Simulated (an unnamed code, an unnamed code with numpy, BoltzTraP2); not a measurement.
# SrC2: deformation potentials from strained cells, part 2 of 2

Wanted: volume and shear deformation potentials of SrC2, with elastic constants from the same runs.

unnamed code; DFT PBEsol, scalar-relativistic, plane waves, PAW.

So far. Step 5 (Strained cell: uniform, -0.5 %): The pressure is -0.79 GPa.

## Step 8: Strained cell: along z, +0.5 %

A stretch along z gives the potentials and stresses for that axis.

The cell differs from the one that the last finished run ended in (a 4.457 → 4.475 Å, b 4.457 → 4.475 Å, c 4.457 → 4.475 Å, β 125.0 → 125.3°).

Contents of input.yaml:

```yaml
crystal:
  lattice:
    - [-2.05715, 2.05715, 3.399915]
    - [2.05715, -2.05715, 3.399915]
    - [2.05715, 2.05715, -3.399915]
  atoms:
    - { symbol: Sr, position: [0.0, 0.0, 0.0] }
    - { symbol: C, position: [0.4068024985, 0.4068024985, 0.0] }
    - { symbol: C, position: [0.5931975015, 0.5931975015, 0.0] }
kpoints:
  mp_grid: { grid: [8, 8, 8] }
hamiltonian:
  xc: pbesol
scf:
  occupations: { method: gaussian, width: 0.01 }
  n_extra_bands: 6
output:
  forces: true
  stress: true
  eigenvalues: true
  eigenstates:
    kpoints:
      - [0.5, 0.5, 0.0]
      - [0.0, 0.0, 0.5]
      - [-0.381235508, -0.381235508, 0.381235508]
  write_potential: true
  volumetric_format: npy
relax:
  adjacent_minimum: "off"
  f_tol: 0.002
  max_steps: 30
```

Launch:

```console
$ dft run input.yaml --threads 2 --pin off --max-ram 5120MiB --backend cpu --events-out ev --progress --plain --runs-dir out
```

Numbers of over 12 decimals in the logs are rounded to 6 here.

What it wrote:

```text
[...]
Crystal: 3 atoms, lattice volume = 57.552 Å³
Basis set: ecut = 420 eV, 1159 PW (Γ), exchange–correlation on 60×60×60 points (8 copies of the dense FFT grid, shifted against one another)
Bands: 15, of which v1, the nominal top of the filled ones, is band 9 counted from 1 (8 counted from 0)
Symmetry: 16 space group operations
[...]
k-point 58: bands = [... 5 lower, 0.9186, 3.3565, 3.3565, 4.5568, 7.8691, 10.4229, 11.4371, 11.4371, ... 2 higher]
--- Relaxed structure (4 steps of the walk, 4 accepted, 0 SCFs on fresh bases) ---
  F+E_penalty+E_count = -3985.29845933 eV   max|allowed force component| = 7.799e-4 eV/Å
  atoms:
    - { symbol: Sr, position: [0, 0, 0] }
    - { symbol: C, position: [0.407227, 0.407227, 0] }
    - { symbol: C, position: [0.592773, 0.592773, 0] }
[key lines of the parts left out:]
SCF converged after 6 iterations
Free energy (F): -3985.298459 eV
Fermi energy:    5.362061 eV
P = ⅓ Tr σ = -1.8817 GPa (-18.817 kbar)
```

It took 4.6 s on 2 threads of AMD EPYC 7R43, shared host; peak memory 0.41 GiB.

From the run's Fermi level; bands 1 to 9 are filled. Levels at the listed points:

```tsv
k1	k2	k3	band 7 (eV)	band 8 (eV)	band 9 (eV)	band 10 (eV)	band 11 (eV)	band 12 (eV)
0.5	0.5	0	-2.681	-1.954	-1.584	0.7783	5.234	6.549
0	0	0.5	-2.681	-1.954	-1.584	0.7783	5.234	6.549
-0.3812	-0.3812	0.3812	-1.975	-1.975	-0.7773	2.632	5.052	5.478
```

The relaxation ends 0.4 meV an atom lower, with a largest force component of 7.8e-4 eV/Å.

## Step 9: Strained cell: along z, -0.5 %

The same strain reversed: the difference of the two runs gives the linear term.

The cell differs from the one that the last finished run ended in (a 4.475 → 4.449 Å, b 4.475 → 4.449 Å, c 4.475 → 4.449 Å, α 125.3 → 124.9°, β 125.3 → 124.9°, γ 81.1 → 81.7°).

input.yaml, as its differences from that of step 8:

```diff
@@ -2,5 +2,5 @@
   lattice:
-    - [-2.05715, 2.05715, 3.399915]
-    - [2.05715, -2.05715, 3.399915]
-    - [2.05715, 2.05715, -3.399915]
+    - [-2.05715, 2.05715, 3.366085]
+    - [2.05715, -2.05715, 3.366085]
+    - [2.05715, 2.05715, -3.366085]
   atoms:
```

What it wrote:

```text
[...]
Crystal: 3 atoms, lattice volume = 56.979 Å³
Basis set: ecut = 420 eV, 1111 PW (Γ), exchange–correlation on 60×60×60 points (8 copies of the dense FFT grid, shifted against one another)
Bands: 15, of which v1, the nominal top of the filled ones, is band 9 counted from 1 (8 counted from 0)
Symmetry: 16 space group operations
[...]
k-point 58: bands = [... 5 lower, 1.0223, 3.4309, 3.4309, 4.6083, 7.9479, 10.5604, 11.5910, 11.5910, ... 2 higher]
--- Relaxed structure (4 steps of the walk, 4 accepted, 0 SCFs on fresh bases) ---
  F+E_penalty+E_count = -3985.30224745 eV   max|allowed force component| = 7.370e-4 eV/Å
  atoms:
    - { symbol: Sr, position: [0, 0, 0] }
    - { symbol: C, position: [0.406377, 0.406377, 0] }
    - { symbol: C, position: [0.593623, 0.593623, 0] }
[key lines of the parts left out:]
SCF converged after 6 iterations
Free energy (F): -3985.302247 eV
Fermi energy:    5.425900 eV
P = ⅓ Tr σ = -1.1890 GPa (-11.890 kbar)
```

It took 5.1 s on 2 threads; peak memory 0.41 GiB; 9.7 s of CPU time.

From the run's Fermi level; bands 1 to 9 are filled. Levels at the listed points:

```tsv
k1	k2	k3	band 7 (eV)	band 8 (eV)	band 9 (eV)	band 10 (eV)	band 11 (eV)	band 12 (eV)
0.5	0.5	0	-2.672	-1.923	-1.6	0.7671	5.377	6.592
0	0	0.5	-2.672	-1.923	-1.6	0.7671	5.377	6.592
-0.3812	-0.3812	0.3812	-1.965	-1.965	-0.7678	2.652	5.117	5.561
```

The relaxation ends 0.4 meV an atom lower, with a largest force component of 7.4e-4 eV/Å.

## Step 10: Deformation potentials

Levels of different cells share no zero. Differences between bands need none; single edges are taken against the potential at the nuclei and a deep semicore band.

This step: DFT PBEsol, scalar-relativistic, plane waves, PAW (unnamed code with numpy post-processing).

Numbers from this step:

| Quantity | Value |
| --- | --- |
| modulus for uniform scaling (Voigt) | 48.4 GPa |
| conduction volume potential | 7.259 eV, from the deepest semicore band |
| valence volume potential | 4.037 eV, from the deepest semicore band |
| longitudinal constants | 78, 78, 180.5 GPa, along x, y and z of the run's Cartesian frame, ions relaxed |
| effective acoustic potentials | 7.86, 5.3 eV, electrons and holes, as the scattering model takes them: the volume part, with a shear part where a uniaxial potential or b and d were obtained; below cubic symmetry the r.m.s. over the strain directions that were run, each counted once |
| bulk modulus | 43.5 GPa |
| volume deformation potential of the gap | 3.222 eV, dE_gap/dlnV |
| pressure coefficient of the gap | -80.4 meV/GPa |

Central differences at +-0.005; hydro per unit volume strain; mean over a degenerate set; potential at the nuclei: smooth potential under a Gaussian of 0.2 Å, mean over atoms; neither reference gives absolute potentials. Deformation, by row:

```tsv
strain	band	point	kx (Å⁻¹)	ky (Å⁻¹)	kz (Å⁻¹)	dE/d(strain), from the electrostatic potential at the nuclei (eV)	the same from the deepest semicore band (eV)	lowest branch less the mean (eV)	highest branch less the mean (eV)
hydro	conduction	X	0.764	-0.764	0	5.003	7.259	-	-
hydro	valence	Γ-M 0.76	0	0	-0.708	1.781	4.037	-	-
xx	conduction	X	0.764	-0.764	0	4.191	6.341	-	-
xx	valence	Γ-M 0.76	0	0	-0.708	0.348	2.498	-	-
zz	conduction	X	0.764	-0.764	0	6.63	9.123	-	-
zz	valence	Γ-M 0.76	0	0	-0.708	4.571	7.064	-	-
```

One per cent more volume, by uniform scaling, moves the gap of 1.54 eV by +32 meV.

## Step 11: Outcome

- modulus for uniform scaling (Voigt): 48.4 GPa
- conduction volume potential: 7.259 eV, from the deepest semicore band
- valence volume potential: 4.037 eV, from the deepest semicore band
- longitudinal constants: 78, 78, 180.5 GPa, along x, y and z of the run's Cartesian frame, ions relaxed
- effective acoustic potentials: 7.86, 5.3 eV, electrons and holes, as the scattering model takes them: the volume part, with a shear part where a uniaxial potential or b and d were obtained; below cubic symmetry the r.m.s. over the strain directions that were run, each counted once
- bulk modulus: 43.5 GPa
- volume deformation potential of the gap: 3.222 eV, dE_gap/dlnV
- pressure coefficient of the gap: -80.4 meV/GPa

The gap changes by 3.22 eV per unit of uniform volume strain, and by -80 meV per GPa of hydrostatic pressure. Uniform shrinking of the cell narrows the gap. Differences between bands need no reference. Shifts of a single edge depend on the reference, and neither one used here is absolute. Spin–orbit coupling is left out, which can shift and split bands of the heavier elements. The cell is held at the given size, where this functional leaves a pressure of -1.5 GPa; gaps, masses and elastic constants belong to that cell. Below cubic symmetry pressure strains the axes unequally, so the pressure coefficient is built from the potentials along the axes and differs from −a/B.

[Launcher and loader lines and one remark on files are left out of these logs.]

[Logs are printed without paths, hosts, clocks, repeated set-up lines and the standing remarks that a program may print on its own settings, such as how far it seeks lower states.]

[Hosts, paths, dates, database ids (printed as entryN), source tags and the programs' standing remarks are cut or masked in the printed files.]
